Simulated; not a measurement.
# The self-interstitial F_i (8-fold void) in LiF (Fm-3m) at charge −1, part 2 of 2

Wanted: the geometry of F_i (8-fold void) at charge −1 in LiF (Fm-3m), and the states that it brings. We take a cell of 54 host atoms with 1 F put in.

Plane-wave PAW DFT, PBEsol and HSE06; relaxation and single points of a defect supercell at fixed charge in a uniform background.

So far: The structure; Relaxing the atoms, PBEsol.

## Step 3: Relaxing the atoms, HSE06

Level of this step: plane-wave PAW DFT, HSE06; relaxation of all atoms of a supercell at fixed charge in a uniform background; PAW set soft_1.

A change of functional changes the forces, most of all where a carrier localises, so the structure is relaxed again under HSE06.

The sampling is now the zone centre alone.

The input, qm1.hrelax/input.yaml:

```yaml
crystal:
  checkpoint: "../qm1.relax.run"
  host: checkpoint
total_charge: -1
basis:
  ecutwfc: 420
  xc_grid: 2
hamiltonian:
  xc: hse06
  pseudopotentials: { kind: paw, paw: { folder: soft_1 } }
kpoints:
  mp_grid: { grid: [1, 1, 1] }
scf:
  occupations: { method: fixed }
  max_iter: 100
output:
  forces: true
  charged_corrections:
    epsilon: 2.09
    static_epsilon: 9.46
    defect_position: [0.083333, 0.75, 0.75]
relax:
  f_tol: 0.03
  max_steps: 40
  escape_saddle: false
checkpoint:
  read: "../qm1.relax.run"
  write: "../qm1.hrelax.run"
  compress: false
  write_wavefunctions: true
  write_every: 100000
```

On the command line:

```bash
> dft run input.yaml --threads 8 --pin off --max-ram 18841MiB --backend cpu --events-out ev --progress --plain --runs-dir out
```

Numbers of over 12 decimals in the logs are rounded to 6 here.

The program printed:

```text
[...]
Warning: checkpoint.read: hamiltonian.xc differs: saved pbesol, current hse06; the SCF iterates under this deck's functional from the saved state
crystal.checkpoint: the structure is that of <dir>, a `relax` run, at its step 6: its result, under pbesol at a charge of -1 e; 55 atoms read, 0 with a starting moment; this deck's functional is hse06; crystal.structure_sha256 for this input is
exact exchange: scf.exx.singularity resolves to wigner_seitz, which cuts the screened interaction at the faces of the exchange supercell's Wigner-Seitz cell, so that each pair interacts once, at the shortest of its separations (the periodic images that this [...]
[...]
davidson cushion auto → on  (no smearing: the cushion is to keep the highest requested band from converging to the state above it; pin scf.eigensolver.cushion to override)
Crystal: 55 atoms, lattice volume = 434.138 Å³
Basis set: ecut = 420 eV, 8441 PW (Γ), exchange–correlation on 120×120×120 points (8 copies of the dense FFT grid, shifted against one another)
Bands: 194, of which v1, the nominal top of the filled ones, is band 139 counted from 1 (138 counted from 0)
Symmetry: 1 space group operations
[...]
k-points: 1
[...]
iter 1 solved again at ethr=2.22e-4 eV; its pass at ethr=1.00e-1 eV (dr2=6.18e-1 eV) is discarded
[...]
SCF iter   7: F=-28235.807069 eV  HF=-28235.807069 eV  |F-HF|=5.75e-8  |Δ(HF+E_count)|=   3.79e-7  Δρ=6.08e-6  dr2=9.28e-8  ethr=1.12e-10  ⟨swp⟩=5.0  Hψ=614  notcnv=0
SCF 1 converged in 7 iterations: F = -28235.807069 eV  dr2 = 9.28e-8
[...]
Exchange kernel: α = 0.2500, screened, ω = 0.2079 Å⁻¹, Wigner–Seitz truncation, v(0) = 756.1773 eV·Å³, q-mesh 1×1×1, nearest image of the exchange supercell L = 8.50 Å, pair-density grid 36×36×36, without the augmentation charges, whose exchange is taken in [...]
Frozen-core exchange: fock
[...]
SCF iter   7: F=-28234.725758 eV  HF=-28234.725812 eV  |F-HF|=5.43e-5  |Δ(HF+E_count)|=   6.66e-5  Δρ=2.57e-5  dr2=4.99e-6  ethr=6.56e-9  ⟨swp⟩=4.0  Hψ=678  notcnv=0
SCF 2 stopped early in 7 iterations: F = -28234.725758 eV  dr2 = 4.99e-6
  Residual-converged pass: ⟨swp⟩=3.0  Hψ=378  notcnv=0  max |occ|·‖R‖ = 6.6e-6 eV (tolerance 6.7e-6 eV)  dr2=4.99e-6  dr2_onsite=1.64e-7  max |Δocc| = 0.0e0
hybrid outer 1: dexx = +6.527e-2 eV, tail = 1.22e-4 eV
SCF iter   1: F=—  HF=-28234.727621 eV  |F-HF|=—  |Δ(HF+E_count)|=         —  Δρ=5.29e-5  dr2=8.14e-6  ethr=2.19e-7  ⟨swp⟩=4.0  Hψ=514  notcnv=0
[...]
SCF iter   4: F=-28234.727621 eV  HF=-28234.727621 eV  |F-HF|=1.02e-9  |Δ(HF+E_count)|=   1.01e-8  Δρ=1.18e-6  dr2=2.05e-9  ethr=3.64e-11  ⟨swp⟩=3.0  Hψ=563  notcnv=0
SCF 3 converged in 4 iterations: F = -28234.727621 eV  dr2 = 2.05e-9
[...]
hybrid outer 2: dexx = +1.284e-6 eV, tail = 3.48e-8 eV, Δε = 5.05e-4 eV (about 8.81e-6 eV left of the loop's levels), ΔF = 1.20e-3 eV/Å (tail 1.91e-4)
relax step   1: F+E_penalty+E_count = -28234.72762099 eV  Δ(F+E_penalty+E_count) = +0.000e0 eV  max|allowed force component| = 4.302e-2 eV/Å  Δτ_max = 0.0000 Å  (18 SCF iters, accepted)
[...]
SCF iter   6: F=-28234.728657 eV  HF=-28234.728657 eV  |F-HF|=1.09e-8  |Δ(HF+E_count)|=   2.63e-7  Δρ=8.98e-6  dr2=2.68e-7  ethr=1.04e-9  ⟨swp⟩=4.0  Hψ=500  notcnv=0
SCF 4 stopped early in 6 iterations: F = -28234.728657 eV  dr2 = 2.68e-7
[...]
hybrid outer 1: dexx = +3.041e-3 eV, tail = 4.40e-6 eV
SCF iter   1: F=—  HF=-28234.728555 eV  |F-HF|=—  |Δ(HF+E_count)|=         —  Δρ=9.73e-6  dr2=4.13e-7  ethr=7.91e-9  ⟨swp⟩=4.0  Hψ=463  notcnv=0
SCF iter   2: F=-28234.728555 eV  HF=-28234.728555 eV  |F-HF|=3.09e-9  |Δ(HF+E_count)|=   1.43e-7  Δρ=3.09e-6  dr2=2.08e-8  ethr=1.35e-10  ⟨swp⟩=5.0  Hψ=571  notcnv=0
SCF 5 converged in 2 iterations: F = -28234.728555 eV  dr2 = 2.08e-8
[...]
relax step   2: F+E_penalty+E_count = -28234.72855492 eV  Δ(F+E_penalty+E_count) = -9.339e-4 eV  max|allowed force component| = 2.668e-2 eV/Å  Δτ_max = 0.0028 Å  (8 SCF iters, accepted)
hybrid SCF converged: 2 outer / 8 inner (+0 warm-up), last move |dexx| = 6.92e-8 eV, tail = 4.36e-8 eV
Stability not checked: this state was not tested for a lower state beside it, because the functional holds exact exchange (a hybrid, or Hartree-Fock), whose exchange loop this test does not read (fock_operator; see scf.lower_state_search)
Free energy (F): -28234.728555 eV
[...]
Internal energy: -28234.728555 eV  (E = F + TS)
E sigma→0 (E₀):  -28234.728555 eV
Fermi energy:    1.292705 eV
[...]
--- Forces (eV/Å), atoms counted from 1 ---
  atom   1  Li    -0.01685075     0.00900863     0.01058572
  atom   2  F      0.00462295     0.00226155     0.00288012
  [... 2 atoms left out ...]
  atom   5  Li    -0.00464308     0.01079279    -0.00352746
  [... 4 atoms left out ...]
  atom  10  F      0.00243213    -0.00571412    -0.00344922
  [... 1 atom left out ...]
  atom  12  F     -0.02111227     0.00983786    -0.01940854
  atom  13  Li     0.00065619    -0.00904323     0.00851540
  [... 2 atoms left out ...]
  atom  16  F     -0.01351192    -0.01343538     0.01806130
  atom  17  Li     0.00385795     0.01317583     0.00645420
  atom  18  F      0.01474775     0.00779113     0.00890117
  [... 16 atoms left out ...]
  atom  35  Li     0.00454805    -0.00760299    -0.00193195
  [... 18 atoms left out ...]
  atom  54  F      0.01865285    -0.01016216    -0.01493981
  atom  55  F     -0.00703708     0.00048152    -0.00366259
  max |Σ_I F_I| component: 2.28e-4 eV/Å
--- Charged-cell corrections in eV (Makov–Payne, q = -1.000 e, ε = 9.460) ---
[...]
E_corr1          = +0.290309  (monopole, q²α_M/2εL)
[...]
--- Band table (eV) ---
[...]
guard bands above this table: 18 of the run's 194 bands. The solve was not asked for them (output.publish_guard_bands: true or output.eigenvalues: true publishes all)
--- Relaxed structure (2 steps of the walk, 2 accepted, 0 SCFs on fresh bases) ---
  F+E_penalty+E_count = -28234.72855492 eV   max|allowed force component| = 2.668e-2 eV/Å
  atoms:
    - { symbol: Li, position: [0.003293, 0.001072, 0.001746] }
    - { symbol: F, position: [0.164094, 0.169257, 0.170094] }
    [... 2 atoms left out ...]
    - { symbol: Li, position: [-0.002124, 0.003807, 0.665922] }
    [... 4 atoms left out ...]
    - { symbol: F, position: [0.166552, 0.499736, 0.500433] }
    [... 1 atom left out ...]
    - { symbol: F, position: [0.188881, 0.434990, 0.857540] }
    - { symbol: Li, position: [0.001324, 0.663662, 0.003179] }
    [... 2 atoms left out ...]
    - { symbol: F, position: [0.187930, 0.855652, 0.434467] }
    - { symbol: Li, position: [-0.002641, 0.669561, 0.665746] }
    - { symbol: F, position: [0.190148, 0.855013, 0.856326] }
    [... 16 atoms left out ...]
    - { symbol: Li, position: [0.334639, 0.666087, 0.668597] }
    [... 18 atoms left out ...]
    - { symbol: F, position: [0.766085, 0.856304, 0.854943] }
    - { symbol: F, position: [0.082286, 0.751833, 0.751018] }
```

It took 22 s on 8 threads of Arm Neoverse V2, shared host; peak memory 0.99 GiB.

Hardly anything moved in the relaxation; the energy changed by under 0.2 meV an atom.

The largest force component ends at 0.0267 eV/Å, within the tolerance of 0.03 eV/Å. The energy fell by 0.00 eV.

Neighbours of F55 at the end:

```
atom  distance (Å)
 Li5         1.749
Li13         1.750
Li35         1.751
Li17         1.752
 F54         2.194
 F18         2.195
 F16         2.197
 F12         2.199
```

## Step 4: Levels and charges at this geometry

This run also reports how far each state near the gap is spread.

The input, qm1.hyb/input.yaml:

```yaml
crystal:
  checkpoint: "../qm1.hrelax.run"
  host: checkpoint
total_charge: -1
basis:
  ecutwfc: 420
  xc_grid: 2
hamiltonian:
  xc: hse06
  pseudopotentials: { kind: paw, paw: { folder: soft_1 } }
kpoints:
  mp_grid: { grid: [1, 1, 1] }
scf:
  occupations: { method: fermi_dirac, width: 0.01 }
  max_iter: 100
output:
  forces: true
  charged_corrections:
    epsilon: 2.09
    static_epsilon: 9.46
    defect_position: [0.083333, 0.75, 0.75]
  eigenvalues: true
  eigenstates: { localisation: true }
  populations: true
checkpoint:
  read: "../qm1.hrelax.run"
  write: "../qm1.hyb.run"
  compress: false
  write_wavefunctions: false
  write_every: 100000
```

The program printed:

```text
[...]
Warning: checkpoint.read: where the exact-exchange loop starts from the saved orbitals it accepts no state on its first cycle, because this run fills its levels by another recipe than the state's run did (scf.occupations, or the total moment that [...]
[...]
Crystal: 55 atoms, lattice volume = 434.138 Å³
Basis set: ecut = 420 eV, 8441 PW (Γ), exchange–correlation on 120×120×120 points (8 copies of the dense FFT grid, shifted against one another)
Bands: 194, of which v1, the nominal top of the filled ones, is band 139 counted from 1 (138 counted from 0)
Symmetry: 1 space group operations
[...]
k-points: 1
[...]
Stability of the state it starts from, as read at its close in the unpolarized treatment: not read, because the functional holds exact exchange (a hybrid, or Hartree-Fock), whose exchange loop this test does not read (fock_operator)
[...]
Frozen-core exchange: fock
[...]
atom  35  Li     0.00454199    -0.00760263    -0.00193509
  [... 18 atoms left out ...]
  atom  54  F      0.01779439    -0.00967039    -0.01419468
  atom  55  F     -0.00693281     0.00028423    -0.00368550
  max |Σ_I F_I| component: 3.27e-5 eV/Å
--- Charged-cell corrections in eV (Makov–Payne, q = -1.000 e, ε = 2.090 of the electrons, 9.460 with the ions) ---
[...]
E_corr1          = +1.314032  (monopole, q²α_M/2εL)
  F Makov-Payne    = n/a  (the rows are of the electrons' constant alone; dft place-levels tells what screens the charge)
[...]
--- Band table (eV) ---
[...]
--- Löwdin populations: 55 sites ---
  site symbol       q [e]
     0     Li      2.2114
     1      F      7.7472
  [... 2 atoms left out ...]
     4     Li      2.2063
  [... 4 atoms left out ...]
     9      F      7.7440
  [... 1 atom left out ...]
    11      F      7.7567
    12     Li      2.2063
  [... 2 atoms left out ...]
    15      F      7.7569
    16     Li      2.2064
    17      F      7.7571
  [... 16 atoms left out ...]
    34     Li      2.2064
  [... 18 atoms left out ...]
    53      F      7.7571
    54      F      7.7734
  spilling = 0.004982 (of n_electrons = 278.000000)
[key lines of the parts left out:]
Free energy (F): -28234.728555 eV
Fermi energy:    6.188875 eV
```

Wall time 13 s (8 threads); peak memory 1 GiB.

From eigenstates.tsv, first k-point; energies on the run's zero. The participation number counts the atoms that a state is spread over, of 55; bands count from 0.

```
spin  band  energy (eV)  occupation  participation  largest share on  share
both   133       -0.083        2.00            8.6               F18   0.20
both   134       -0.079        2.00            7.3               F54   0.20
both   135       -0.061        2.00            7.0               F18   0.23
both   136        1.247        2.00            3.6               F55   0.38
both   137        1.270        2.00            3.8               F55   0.38
both   138        1.293        2.00            3.9               F55   0.38
both   139       11.084        0.00           50.4               F46   0.03
both   140       12.540        0.00           39.2               F42   0.05
both   141       12.542        0.00           39.5               F44   0.05
both   142       12.548        0.00           38.4               F52   0.05
both   143       12.575        0.00           43.6               F46   0.06
```

Under HSE06 at the zone centre alone, the highest filled state is spread over 4 of 55 atoms, and the lowest empty one, 9.79 eV above it, is spread over 50 of 55 atoms.

Valence electrons by atom (Löwdin), nearest atoms first, with the excess over far atoms of the same element, which can also hold differences between inequivalent host sites (the log counts sites from 0):

```
atom  distance from the centre (Å)  electrons  excess
 F55                          0.02      7.773   0.028
Li17                          1.74      2.206  -0.005
Li35                          1.74      2.206  -0.005
Li13                          1.76      2.206  -0.005
 Li5                          1.76      2.206  -0.005
 F12                          2.19      7.757   0.011
 F16                          2.19      7.757   0.011
 F54                          2.20      7.757   0.011
```

## Step 5: Single point

The energy is taken again at one point at (¼, ¼, ¼), on the same structure.

The sampling is now one point at (¼, ¼, ¼).

qm1.hybq/input.yaml, as its differences from qm1.hyb/input.yaml of step 4:

```diff
@@ -11,3 +11,3 @@
 kpoints:
-  mp_grid: { grid: [1, 1, 1] }
+  mp_grid: { grid: [1, 1, 1], shift: [0.25, 0.25, 0.25] }
 scf:
@@ -22,7 +22,5 @@
   eigenvalues: true
-  eigenstates: { localisation: true }
-  populations: true
 checkpoint:
   read: "../qm1.hrelax.run"
-  write: "../qm1.hyb.run"
+  write: "../qm1.hybq.run"
   compress: false
```

The program printed:

```text
[...]
Warning: kpoints.mp_grid.shift: disabling space-group detection — at a shift other than 0 and half a step a hybrid functional's run that is held to the crystal's symmetry can end above its lowest state, and by default nothing tells of it, so the full k-mesh [...]
[...]
Crystal: 55 atoms, lattice volume = 434.138 Å³
Basis set: ecut = 420 eV, 8441 PW (Γ), exchange–correlation on 120×120×120 points (8 copies of the dense FFT grid, shifted against one another)
Bands: 194, of which v1, the nominal top of the filled ones, is band 139 counted from 1 (138 counted from 0)
Symmetry: 1 space group operations
k-points: 1
[...]
SCF iter   3: F=-28236.049792 eV  HF=-28236.049838 eV  |F-HF|=4.55e-5  |Δ(HF+E_count)|=   6.22e-3  Δρ=5.03e-4  dr2=9.32e-4  ethr=3.27e-7  ⟨swp⟩=2.0  Hψ=873  notcnv=0
SCF 1 stopped early in 3 iterations: F = -28236.049792 eV  dr2 = 9.32e-4
[...]
Frozen-core exchange: fock
[...]
Internal energy: -28234.932869 eV  (E = F + TS)
E sigma→0 (E₀):  -28234.932869 eV
Fermi energy:    6.296326 eV
[...]
--- Forces (eV/Å), atoms counted from 1 ---
  atom   1  Li    -0.01715354     0.00858984     0.01025085
  atom   2  F     -0.00027166     0.00149608     0.00223014
  [... 2 atoms left out ...]
  atom   5  Li    -0.00706990     0.01182017    -0.00586940
  [... 4 atoms left out ...]
  atom  10  F      0.00058825    -0.00545689    -0.00306460
  [... 1 atom left out ...]
  atom  12  F     -0.00771922    -0.00313934    -0.00588606
  atom  13  Li    -0.00164214    -0.01150355     0.00947061
  [... 2 atoms left out ...]
  atom  16  F     -0.00051076    -0.00025695     0.00456548
  atom  17  Li     0.00328527     0.01277535     0.00591955
  atom  18  F      0.01787599     0.01115095     0.01224983
  [... 16 atoms left out ...]
  atom  35  Li     0.00534593    -0.00995403    -0.00424794
  [... 18 atoms left out ...]
  atom  54  F      0.00508383     0.00300491    -0.00192710
  atom  55  F     -0.01292771    -0.00588689    -0.00983287
  max |Σ_I F_I| component: 7.04e-5 eV/Å
[...]
E_corr1          = +1.314032  (monopole, q²α_M/2εL)
[...]
--- Band table (eV) ---
[...]
[key lines of the parts left out:]
Free energy (F): -28234.932869 eV
```

It took 28 s on 8 threads; peak memory 1.2 GiB.

Under HSE06 at one point at (¼, ¼, ¼) the largest force component on this structure is 0.02 eV/Å. Filled and empty levels lie 9.98 eV apart.

## Step 6: A run that was set up wrongly

The same state is set up once more, with less care.

The input, qm1.relax.try0/input.yaml:

```yaml
crystal:
  lattice:
    - [0.0, 6.00988155, 6.00988155]
    - [6.00988155, 0.0, 6.00988155]
    - [6.00988155, 6.00988155, 0.0]
  atoms:
    - { symbol: Li, position: [0.003131, 0.001108, 0.001791] }
    - { symbol: F, position: [0.164075, 0.169262, 0.170113] }
[... 2 atom lines left out ...]
    - { symbol: Li, position: [-0.002201, 0.003999, 0.665854] }
[... 4 atom lines left out ...]
    - { symbol: F, position: [0.166594, 0.499673, 0.500407] }
[... 1 atom line left out ...]
    - { symbol: F, position: [0.188789, 0.435378, 0.85748] }
    - { symbol: Li, position: [0.00133, 0.66358, 0.003333] }
[... 2 atom lines left out ...]
    - { symbol: F, position: [0.187794, 0.8555, 0.434828] }
    - { symbol: Li, position: [-0.00278, 0.669555, 0.665657] }
    - { symbol: F, position: [0.190179, 0.854956, 0.856268] }
[... 9 atom lines left out ...]
    - { symbol: F, position: [0.501103, 0.499633, 0.500304] }
[... 6 atom lines left out ...]
    - { symbol: Li, position: [0.33477, 0.666047, 0.668609] }
[... 12 atom lines left out ...]
    - { symbol: F, position: [0.832622, 0.499655, 0.834294] }
[... 5 atom lines left out ...]
    - { symbol: F, position: [0.766433, 0.856205, 0.854763] }
    - { symbol: F, position: [0.082229, 0.751863, 0.750997] }
  host:
    repeats: [3, 3, 3]
    atoms:
      - { symbol: Li, position: [0.0, 0.0, 0.0] }
      - { symbol: F, position: [0.5, 0.5, 0.5] }
total_charge: -1
basis:
  ecutwfc: 420
  xc_grid: 2
hamiltonian:
  xc: pbesol
  hubbard: { sites: [{ species: F, l: f, u_eff: 4.0 }] }
  pseudopotentials: { kind: paw, paw: { folder: soft_1 }, xc_functional: pbe }
kpoints:
  mp_grid: { grid: [1, 1, 1], shift: [0.25, 0.25, 0.25] }
scf:
  occupations: { method: fixed }
  max_iter: 100
output:
  forces: true
  charged_corrections:
    epsilon: 2.09
    static_epsilon: 9.46
    defect_position: [0.083333, 0.75, 0.75]
  eigenvalues: true
```

The program printed:

```text
Error: inconsistent input (hamiltonian.hubbard.sites[].l, hamiltonian.hubbard.sites[].shell): the file of F doesn't list 4f, and it can't be added: PBE doesn't bind the shell 4f of the free atom, whose level lies at +1.15 eV. [...]
```

The job ended after 0.07 s (8 threads; peak memory 0.061 GiB).

The input was rejected at the start.

The program's message: “Error: inconsistent input (hamiltonian.hubbard.sites[].l, hamiltonian.hubbard.sites[].shell): the file of F doesn't list 4f, and it can't be added: PBE doesn't bind the shell 4f of the free atom, whos …”

The fault put into the input: a U on a shell that isn't there.

What was changed: hamiltonian.hubbard = {"sites": [{"species": "F", "l": "f", "u_eff": 4.0}]}.

From the caveats of place-levels on the HSE06 run of this state at one point at (¼, ¼, ¼), each cut to its opening words:

- charge −1: how wide its charge is, is not read beside other atoms or cores, and a band state would take no correction
- charge −1: its alignment with the host at atomic sites is doubtful: the mean over the far sites moves by +0.2411 eV from their farther parts to their nearer, more than [...]

## Step 7: What came out

```yaml
charge: −1
total_moment: none, the run has no spin polarisation
energy_gained_in_the_first_finished_relaxation_of_this_state_as_set_up: 8.14 eV, from the start as set up
largest_displacement_from_the_places_given_at_the_start_hse06: 0.47 Å, counted against the far atoms
neighbours_of_f55_hse06: Li 1.75, Li 1.75, Li 1.75, Li 1.75, F 2.19, F 2.20, F 2.20, F 2.20 Å
correction_by_place_levels_image_charge_and_alignment_hse06: 0.20 eV
highest_filled_state_at_the_first_k_point: spread over 4 of 55 atoms
lowest_empty_state_at_the_first_k_point: 9.79 eV above it, spread over 50 of 55 atoms
```

At charge −1 the cell relaxes by 8.14 eV from its start (a figure that depends in part on that start) in its first finished relaxation; after the last one (HSE06) atoms stand up to 0.47 Å from the places given at the start; at the first k-point the highest filled state is spread over 4 of 55 atoms and the lowest empty one lies 9.79 eV above it. place-levels (HSE06) holds charge −1 at 0 μB, and puts (0/−1) at 3.83 eV above the valence top, with a gap of 11.55 eV. The energy fell by 8.140 eV from the randomly displaced start; against the sites as typed, F18 ends farthest off, by 0.46 Å, once the mean shift is taken out. Keep in mind: one k-point off the zone centre stands for the whole zone; the images are only 8.5 Å apart.

[Logs are printed without paths, hosts, clocks, repeated set-up lines and the standing remarks that a program may print on its own settings, such as how far it seeks lower states.]

[Hosts, paths, dates, database ids (printed as entryN), source tags and the programs' standing remarks are cut or masked in the printed files.]

[A defect's name tells the site on which it was built; relaxed atoms can leave that site.]

[For some hosts the program warned that the k-mesh of the response run may be too coarse for force constants and the static dielectric constant; such warnings are not shown here.]
